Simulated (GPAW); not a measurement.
# Se K-edge XANES of HgSe (F-43m)

Aim: the near-edge shape at the Se K edge of HgSe (F-43m), and what the core hole does to it.

Main program and level: GPAW 26.7.0; X-ray absorption from dipole matrix elements to empty bands, plane-wave PAW PBE, without spin-orbit coupling.

## Step 1: Starting point

Symmetry: F-43m, No. 216, cubic system. The conventional cell has a = 6.078 Å, b = 6.078 Å, c = 6.078 Å, α = 90.00°, β = 90.00°, γ = 90.00°. Hg has 4 Se at 2.63 Å nearest. Se has 4 Hg at 2.63 Å nearest. Farther neighbours and most contacts between anions are not listed.

## Step 2: Ground state of the crystal

A plain self-consistent run shows whether there is a gap, which decides the set-up of the core-hole run.

File scf.py:

```python
import numpy as np
from ase import Atoms
from ase.parallel import parprint, paropen
from gpaw import GPAW, PW, FermiDirac, Mixer, MixerDif, setup_paths
from gpaw.test import gen
setup_paths.insert(0, '.')
gen('Se', name='nch1s', xcname='PBE', corehole=(1, 0, 0), write_xml=True)
from gpaw.mpi import world
world.barrier()

atoms = Atoms('HgSe',
    cell=[[0, 3.039, 3.039],
     [3.039, 0, 3.039],
     [3.039, 3.039, 0]],
    scaled_positions=[[0, 0, 0],
     [0.75, 0.75, 0.75]],
    pbc=True)
atoms.calc = calc = GPAW(legacy_gpaw=True, mode=PW(430), xc='PBE', setups={1: 'nch1s'},
    kpts={'size': (7, 7, 7), 'gamma': True}, occupations=FermiDirac(0.05),
    charge=0, mixer=Mixer(0.1, 5, 50), maxiter=150,
    convergence={'density': 0.0001}, txt='scf.txt')
energy = atoms.get_potential_energy() + calc.get_reference_energy()
ef = calc.get_fermi_level()
out = dict(energy=energy, fermi=ef, forces=atoms.get_forces().tolist())
parprint(f'all-electron energy {energy:.4f} eV, Fermi level {ef:.4f} eV')
ev = np.array([[calc.get_eigenvalues(k, s) for k in range(len(calc.get_ibz_k_points()))] for s in range(calc.get_number_of_spins())])
out['homo'], out['lumo'], out['counts'] = ev[ev < ef].max(), ev[ev > ef].min(), sorted(set((ev < ef).sum((0, 2)).tolist()))
out['filled'] = (ev[:, 0] < ef).sum(1).tolist()
import json
with paropen('out.json', 'w') as f:
    json.dump(out, f)
```

Run with:

```
$ OMP_NUM_THREADS=1 mpirun -n 4 gpaw python scf.py
```

Numbers of over 12 decimals in the logs are rounded to 6 here.

Log:

```text
Input parameters:
  convergence: {density: 0.0001}
  kpts: {gamma: True,
         size: (7, 7, 7)}
  maxiter: 150
  mixer: {backend: pulay,
          beta: 0.1,
          method: separate,
          nmaxold: 5,
          weight: 50}
  mode: {ecut: 430.0,
         name: pw}
  occupations: {fixmagmom: False,
                name: fermi-dirac,
                width: 0.05}
  setups: {1: nch1s}
  xc: PBE

Initialize ...

[... PAW data sets ...]

Reference energy: -599259.311704  # eV

Spin-paired calculation

[... convergence settings ...]
Symmetries present (total): 24
  [... symmetry matrices ...]

343 k-points: 7 x 7 x 7 Monkhorst-Pack grid
20 k-points in the irreducible part of the Brillouin zone
       k-points in crystal coordinates                weights
   0:     0.00000000    0.00000000    0.00000000          1/343
   1:     0.14285714    0.14285714    0.00000000          6/343
   2:     0.14285714    0.14285714    0.14285714          8/343
   3:     0.28571429    0.14285714    0.14285714         12/343
   4:     0.28571429    0.28571429    0.00000000          6/343
   5:     0.28571429    0.28571429    0.14285714         24/343
   6:     0.28571429    0.28571429    0.28571429          8/343
   7:     0.42857143   -0.28571429   -0.28571429         12/343
   8:     0.42857143    0.28571429   -0.42857143         48/343
   9:     0.42857143    0.28571429   -0.28571429         24/343
          ...
  19:     0.42857143    0.42857143    0.42857143          8/343

Wave functions: Plane wave expansion
  Cutoff energy: 430.000 eV
  Number of coefficients (min, max): 1125, 1154
  Pulay-stress correction: 0.000000 eV/Ang^3 (de/decut=0.000000)
  Using FFTW library
  Wavefunction extrapolation:
    Improved wavefunction reuse through dual PAW basis

Occupation numbers: Fermi-Dirac:
  width: 0.0500  # eV

Eigensolver
   Davidson(niter=2)

Densities:
  Coarse grid: 21*21*21 grid
  Fine grid: 42*42*42 grid
  Total Charge: 0.000000

Density mixing:
  Method: separate
  Backend: pulay
  Linear mixing parameter: 0.1
  old densities: 5
  Width of damping distribution: 1.1
  Damping of long wavelength oscillations: 50

[... Hamiltonian set-up ...]
Number of atoms: 2
Number of atomic orbitals: 16
Number of bands in calculation: 16
Number of valence electrons: 24
Bands to converge: occupied

... initialized

Initializing position-dependent things.

Density initialized from atomic densities
Creating initial wave functions:
  16 bands from LCAO basis set

                     Se

       Hg

Atomic positions and initial magnetic moments

Positions:
   0 Hg     0.000000    0.000000    0.000000    ( 0.0000,  0.0000,  0.0000)
   1 Se     4.558500    4.558500    4.558500    ( 0.0000,  0.0000,  0.0000)

Unit cell:
           periodic     x           y           z      points  spacing
  1. axis:    yes    0.000000    3.039000    3.039000    21     0.1671
  2. axis:    yes    3.039000    0.000000    3.039000    21     0.1671
  3. axis:    yes    3.039000    3.039000    0.000000    21     0.1671

  Lengths:   4.297795   4.297795   4.297795
  Angles:   60.000000  60.000000  60.000000

Effective grid spacing dv^(1/3) = 0.1823

iter:   1    -4.965924
iter:   2    -4.867047   -1.30  -1.34
iter:   3    -4.772042   -1.47  -1.41
iter:   4    -4.783886   -2.45  -1.80
iter:   5    -4.782181c  -2.08  -1.74
iter:   6    -4.782071c  -3.03  -2.53
iter:   7    -4.781288c  -3.92  -2.65
iter:   8    -4.782572c  -3.90  -2.62
iter:   9    -4.783350c  -3.90  -2.89
iter:  10    -4.783055c  -4.21  -2.89
iter:  11    -4.783084c  -4.63  -3.44
iter:  12    -4.783088c  -5.45  -4.12c
iter:  13    -4.783088c  -5.72  -4.21c
iter:  14    -4.783089c  -6.73  -4.28c
iter:  15    -4.783089c  -6.95  -4.26c
iter:  16    -4.783089c  -7.76c -4.55c

Converged after 16 iterations.

Dipole moment: (3.366395, 3.366395, 3.366395) |e|*Ang

Energy contributions relative to reference atoms: (reference = -599259.311704)

Kinetic:        +33.369145
Potential:      -27.695852
External:        +0.000000
XC:              -8.253260
Entropy (-ST):   -0.000745
Local:           -2.202749
SIC:             +0.000000
--------------------------
Free energy:     -4.783462
Extrapolated:    -4.783089

Showing only first 2 kpts
 Kpt  Band  Eigenvalues  Occupancy
  0    10      4.46982    1.41373
  0    11      4.46982    1.41372
  0    12      4.46982    1.41372
  0    13      9.98229    0.00000

  1    10      3.94501    1.99998
  1    11      3.94501    1.99998
  1    12      5.77513    0.00000
  1    13      8.96451    0.00000

Fermi level: 4.51383

No gap
No difference between direct/indirect transitions

Forces in eV/Ang:
  0 Hg    0.00000   -0.00000   -0.00000
  1 Se    0.00000    0.00000    0.00000
Scalar-relativistic atomic PBE calculation for Se (Selenium, Z=34)
Core hole in 1s state (1s occupation: 2.0)
600 radial gridpoints.
|------------------------------------------------|
|------------------------------------------------|
[... the atom generator's iteration count ...]

Energy contributions:
-------------------------
Kinetic:    +2477.789467
XC:           -87.790224
Potential:  -4819.259293
-------------------------
Total:      -2429.260050

state      eigenvalue         ekin         rmax
-----------------------------------------------
1s^2.0 :  -459.242753   587.200225        0.029
2s^2.0 :   -59.035804   114.329805        0.165
2p^6.0 :   -51.951958   111.151680        0.132
3s^2.0 :    -7.842399    26.895981        0.502
3p^6.0 :    -5.622421    24.303443        0.500
3d^10.0:    -1.952373    19.200755        0.453
4s^2.0 :    -0.634914     3.625453        1.511
4p^4.0 :    -0.239319     2.237064        1.809
-----------------------------------------------
(units: Bohr and Hartree)

Generating PAW setup
Kinetic energy of the core from tauc = 2492.234148
Cutoffs:
rc(s)=1.600
rc(p)=1.900
rc(d)=1.600
rc(vbar)=1.440
rc(comp)=1.600
rc(nct)=1.900

Kinetic energy of the core states: 2461.590304
Charge: 0.0
Core electrons: 28.0
Valence electrons: 6.0
Pseudo-core charge: 1.078259
Shape function alpha=3.906
Pseudo-electron charge 7.368440
state    eigenvalue         norm
--------------------------------
4s(2) :    -0.634914     1.091049
*s    :     0.365086
4p(4) :    -0.239319     1.027021
*p    :     0.760681
*d    :     0.000000
--------------------------------

Diagonalizing with gridspacing h=0.050

state   all-electron     PAW
-------------------------------
4s:      -0.634914    -0.635422
4p:      -0.239319    -0.239692
*d:                    0.039336
*f:                    0.072876
-------------------------------
all-electron energy -599264.0948 eV, Fermi level 4.5138 eV
```

Run time: 5 s. Hardware: 4 MPI ranks of Arm Neoverse V2, shared host; peak memory 0.17 GiB; 19 s of CPU time.

The mesh shows no gap, so the system is treated as a metal and the core electron is put at the Fermi level (neutral cell).

## Step 3: Spectrum without a core hole, Se atom 2

Without a hole the spectrum is the empty density of states of the right symmetry on the absorber, weighted by matrix elements. It needs only the small cell and serves as the baseline. The data set with a hole of occupation 0 only carries the core orbital.

The absorber has 4 Hg at 2.63 Å (tetrahedral, site symmetry -43m).

File xas.py:

```python
import numpy as np
from ase import Atoms
from ase.parallel import parprint, paropen
from gpaw import GPAW, PW, FermiDirac, Mixer, MixerDif, setup_paths
from gpaw.test import gen
setup_paths.insert(0, '.')
gen('Se', name='nch1s', xcname='PBE', corehole=(1, 0, 0), write_xml=True)
from gpaw.mpi import world
world.barrier()

atoms = Atoms('HgSe',
    cell=[[0, 3.039, 3.039],
     [3.039, 0, 3.039],
     [3.039, 3.039, 0]],
    scaled_positions=[[0, 0, 0],
     [0.75, 0.75, 0.75]],
    pbc=True)
atoms.calc = calc = GPAW(legacy_gpaw=True, mode=PW(430), xc='PBE', setups={1: 'nch1s'},
    kpts={'size': (10, 10, 10), 'gamma': True}, occupations=FermiDirac(0.1),
    charge=0, mixer=Mixer(0.1, 5, 50), maxiter=150,
    convergence={'density': 0.0001}, txt='scf.txt')
energy = atoms.get_potential_energy() + calc.get_reference_energy()
ef = calc.get_fermi_level()
out = dict(energy=energy, fermi=ef, forces=atoms.get_forces().tolist())
parprint(f'all-electron energy {energy:.4f} eV, Fermi level {ef:.4f} eV')
ev = np.array([[calc.get_eigenvalues(k, s) for k in range(len(calc.get_ibz_k_points()))] for s in range(calc.get_number_of_spins())])
out['homo'], out['lumo'], out['counts'] = ev[ev < ef].max(), ev[ev > ef].min(), sorted(set((ev < ef).sum((0, 2)).tolist()))
out['filled'] = (ev[:, 0] < ef).sum(1).tolist()

from ase.units import Ha
from gpaw.xas import dipole_matrix_elements
nb = int(calc.get_number_of_electrons() / 2) + 37
top = nb
nscf = calc.fixed_density(kpts={'size': (7, 7, 7), 'gamma': True},
    convergence={'eigenstates': 1.0}, txt='nscf.txt')
nscf.diagonalize_full_hamiltonian(nbands=nb)
cell = atoms.cell.array
ops = [cell.T @ U.T @ np.linalg.inv(cell.T) for U in nscf.wfs.kd.symmetry.op_scc]
E = np.arange(-25, 34, 0.1)
fwhm = np.interp(E, [4, 25], [2.33, 3.5])
Y, X, zero, highest = 0, 0, 1e9, 1e9
for spin in range(nscf.get_number_of_spins()):
    wfs = nscf.wfs
    A = dipole_matrix_elements(wfs.setups[1])
    eps = np.zeros((wfs.kd.nibzkpts, nb))
    d = np.zeros((3, A.shape[1], wfs.kd.nibzkpts, nb), complex)
    for kpt in wfs.kpt_u:
        if kpt.s == spin and 1 in kpt.P_ani:
            eps[kpt.k] = kpt.eps_n * Ha
            d[:, :, kpt.k] = (kpt.weight * wfs.nspins / 2) ** 0.5 * np.inner(A, kpt.P_ani[1])
    world.sum(eps)
    world.sum(d)
    T = np.einsum('amkn,bmkn->abkn', d, d.conj()).real
    T = sum(np.einsum('ai,ijkn,bj->abkn', R, T, R) for R in ops) / len(ops)
    empty = eps > ef
    zero, highest = min(zero, eps[empty].min()), min(highest, eps[:, top - 1].min())
    lines = [(eps, T, empty)] if spin == 0 else lines + [(eps, T, empty)]
for eps, T, empty in lines:
    f = np.einsum('aakn->akn', T).reshape(3, -1)
    x = eps.ravel() - zero
    w = np.interp(x, E, fwhm) / 2.35482
    g = np.exp(-0.5 * ((E[:, None] - x) / w) ** 2) / (w * (2 * np.pi) ** 0.5)
    Y = Y + (f * empty.ravel()) @ g.T
    X = X + (f * ~empty.ravel()) @ g.T
out.update(E=E.round(2).tolist(), xas=Y.tolist(), xes=X.tolist(), zero=zero, valid=highest - zero, nk=len(eps), nb=nb)
for i in range(0, len(E), 10):
    parprint(f'{E[i]:7.2f}', *(f'{v:10.3e}' for v in Y[:, i]))
import json
with paropen('out.json', 'w') as f:
    json.dump(out, f)
```

Run with:

```
$ OMP_NUM_THREADS=1 mpirun -n 4 gpaw python xas.py
```

Log:

```text
Input parameters:
  convergence: {density: 0.0001}
  kpts: {gamma: True,
         size: (10, 10, 10)}
  maxiter: 150
  mixer: {backend: pulay,
          beta: 0.1,
          method: separate,
          nmaxold: 5,
          weight: 50}
  mode: {ecut: 430.0,
         name: pw}
  occupations: {fixmagmom: False,
                name: fermi-dirac,
                width: 0.1}
  setups: {1: nch1s}
  xc: PBE

Initialize ...

[...]
*p    :     0.760681
*d    :     0.000000
--------------------------------

Diagonalizing with gridspacing h=0.050

state   all-electron     PAW
-------------------------------
4s:      -0.634914    -0.635422
4p:      -0.239319    -0.239692
*d:                    0.039336
*f:                    0.072876
-------------------------------
all-electron energy -599264.0976 eV, Fermi level 4.6881 eV
[...]
32.00  1.014e-07  1.014e-07  1.014e-07
  33.00  1.015e-07  1.015e-07  1.015e-07
[key lines of the parts left out:]
Converged after 16 iterations.
Dipole moment: (3.367280, 3.367280, 3.367280) |e|*Ang
Free energy:     -4.786675
Fermi level: 4.68806
```

It took 25 s on 4 MPI ranks; peak memory 0.34 GiB.

The Se K spectrum, Se atom 2, no core hole (energy from the lowest empty level; intensity scaled to a mean of 1 over the first 20 eV):

| E (eV) | intensity |
| --- | --- |
| -2.0 | 0.01 |
| -1.5 | 0.04 |
| -1.0 | 0.10 |
| -0.5 | 0.23 |
| 0.0 | 0.44 |
| 0.5 | 0.74 |
| 1.0 | 1.08 |
| 1.5 | 1.36 |
| 2.0 | 1.49 |
| 2.5 | 1.43 |
| 3.0 | 1.26 |
| 3.5 | 1.12 |
| 4.0 | 1.10 |
| 4.5 | 1.20 |
| 5.0 | 1.33 |
| 5.5 | 1.45 |
| 6.0 | 1.50 |
| 6.5 | 1.49 |
| 7.0 | 1.43 |
| 7.5 | 1.35 |
| 8.0 | 1.26 |
| 8.5 | 1.12 |
| 9.0 | 0.95 |
| 9.5 | 0.75 |
| 10.0 | 0.59 |
| 10.5 | 0.50 |
| 11.0 | 0.49 |
| 11.5 | 0.55 |
| 12.0 | 0.64 |
| 12.5 | 0.75 |
| 13.0 | 0.85 |
| 13.5 | 0.93 |
| 14.0 | 1.01 |
| 14.5 | 1.06 |
| 15.0 | 1.10 |
| 15.5 | 1.09 |
| 16.0 | 1.04 |
| 16.5 | 0.94 |
| 17.0 | 0.82 |
| 17.5 | 0.73 |
| 18.0 | 0.68 |
| 18.5 | 0.67 |
| 19.0 | 0.68 |
| 19.5 | 0.70 |
| 20.0 | 0.71 |
| 20.5 | 0.73 |
| 21.0 | 0.75 |
| 21.5 | 0.78 |
| 22.0 | 0.82 |
| 22.5 | 0.86 |
| 23.0 | 0.90 |
| 23.5 | 0.93 |
| 24.0 | 0.95 |
| 24.5 | 0.94 |
| 25.0 | 0.93 |
| 25.5 | 0.91 |
| 26.0 | 0.90 |
| 26.5 | 0.89 |
| 27.0 | 0.90 |
| 27.5 | 0.93 |
| 28.0 | 0.96 |
| 28.5 | 1.00 |
| 29.0 | 1.03 |
| 29.5 | 1.05 |
| 30.0 | 1.05 |
| 30.5 | 1.04 |
| 31.0 | 1.03 |
| 31.5 | 1.02 |
| 32.0 | 1.02 |

Main maxima below 30 eV (height): 2.0 eV (1.49), 6.2 eV (1.50), 15.2 eV (1.10), 24.2 eV (0.95) and 29.8 eV (1.05). A K edge sees empty p states on the absorber.

The same matrix elements for filled bands give the Se K emission of Se atom 2 (ground-state approximation; energy from the lowest empty level, largest value 1):

```csv
E (eV),emission
-24.00,0.00
-23.25,0.00
-22.50,0.00
-21.75,0.00
-21.00,0.00
-20.25,0.00
-19.50,0.00
-18.75,0.00
-18.00,0.00
-17.25,0.00
-16.50,0.00
-15.75,0.00
-15.00,0.00
-14.25,0.00
-13.50,0.00
-12.75,0.00
-12.00,0.00
-11.25,0.00
-10.50,0.01
-9.75,0.03
-9.00,0.10
-8.25,0.19
-7.50,0.24
-6.75,0.24
-6.00,0.25
-5.25,0.27
-4.50,0.37
-3.75,0.62
-3.00,0.91
-2.25,0.99
-1.50,0.77
-0.75,0.42
0.00,0.15
0.75,0.04
1.50,0.01
2.25,0.00
3.00,0.00
```

Emission maxima: -2.4 eV (1.00).

## Step 4: Reference energy of the supercell

The photon energy needs a difference of total energies, so the cell and mesh of the coming hole run are first run without a hole.

scf.py: that of step 2 with these lines changed.

```diff
@@ -10,11 +10,21 @@
 
-atoms = Atoms('HgSe',
-    cell=[[0, 3.039, 3.039],
-     [3.039, 0, 3.039],
-     [3.039, 3.039, 0]],
+atoms = Atoms('Hg6Se6',
+    cell=[[6.078, -3.039, 3.039],
+     [-3.039, -3.039, -6.078],
+     [3.039, 6.078, -3.039]],
     scaled_positions=[[0, 0, 0],
-     [0.75, 0.75, 0.75]],
+     [0.33333333, 0.66666667, 0],
+     [0.5, 0.5, 0.5],
+     [0.66666667, 0.33333333, 0],
+     [0.16666667, 0.83333333, 0.5],
+     [0.83333333, 0.16666667, 0.5],
+     [0.125, 0.125, 0.375],
+     [0.45833333, 0.79166667, 0.375],
+     [0.625, 0.625, 0.875],
+     [0.79166667, 0.45833333, 0.375],
+     [0.29166667, 0.95833333, 0.875],
+     [0.95833333, 0.29166667, 0.875]],
     pbc=True)
-atoms.calc = calc = GPAW(legacy_gpaw=True, mode=PW(430), xc='PBE', setups={1: 'nch1s'},
-    kpts={'size': (7, 7, 7), 'gamma': True}, occupations=FermiDirac(0.05),
+atoms.calc = calc = GPAW(legacy_gpaw=True, mode=PW(430), xc='PBE', setups={6: 'nch1s'},
+    kpts={'size': (4, 4, 4), 'gamma': True}, occupations=FermiDirac(0.1),
     charge=0, mixer=Mixer(0.1, 5, 50), maxiter=150,
```

Run with:

```
$ OMP_NUM_THREADS=1 mpirun -n 4 gpaw python scf.py
```

Log:

```text
Input parameters:
  convergence: {density: 0.0001}
  kpts: {gamma: True,
         size: (4, 4, 4)}
  maxiter: 150
  mixer: {backend: pulay,
          beta: 0.1,
          method: separate,
          nmaxold: 5,
          weight: 50}
  mode: {ecut: 430.0,
         name: pw}
  occupations: {fixmagmom: False,
                name: fermi-dirac,
                width: 0.1}
  setups: {6: nch1s}
  xc: PBE

Initialize ...

[...]
4s(2) :    -0.634914     1.091049
*s    :     0.365086
4p(4) :    -0.239319     1.027021
*p    :     0.760681
*d    :     0.000000
--------------------------------

Diagonalizing with gridspacing h=0.050

state   all-electron     PAW
-------------------------------
4s:      -0.634914    -0.635422
4p:      -0.239319    -0.239692
*d:                    0.039336
*f:                    0.072876
-------------------------------
all-electron energy -3595584.5846 eV, Fermi level 4.6289 eV
[key lines of the parts left out:]
Converged after 17 iterations.
Dipole moment: (8.750916, 2.701267, -8.750916) |e|*Ang
Free energy:    -28.724802
Fermi level: 4.62888
```

Run time: 1.7 min. Hardware: 4 MPI ranks; peak memory 0.37 GiB.

Reference energy: -3595584.585 eV with the cores included.

[end of part 1 of 3]

[Banner, clock and machine lines of the logs are left out without a mark of their own.]

[Logs are printed without paths, hosts, clocks, repeated set-up lines and the standing remarks that a program may print on its own settings, such as how far it seeks lower states.]

[Hosts, paths, dates, database ids (printed as entryN), source tags and the programs' standing remarks are cut or masked in the printed files.]

[Lists of maxima count a maximum above −3 eV only where it reaches 4 % of the highest in the window and stands out from its surroundings by 2 % of it (1.5 % where it reaches 55 %); shoulders and weaker maxima are passed over, and of the rest the first, up to two pre-edge ones and the few strongest are named.]
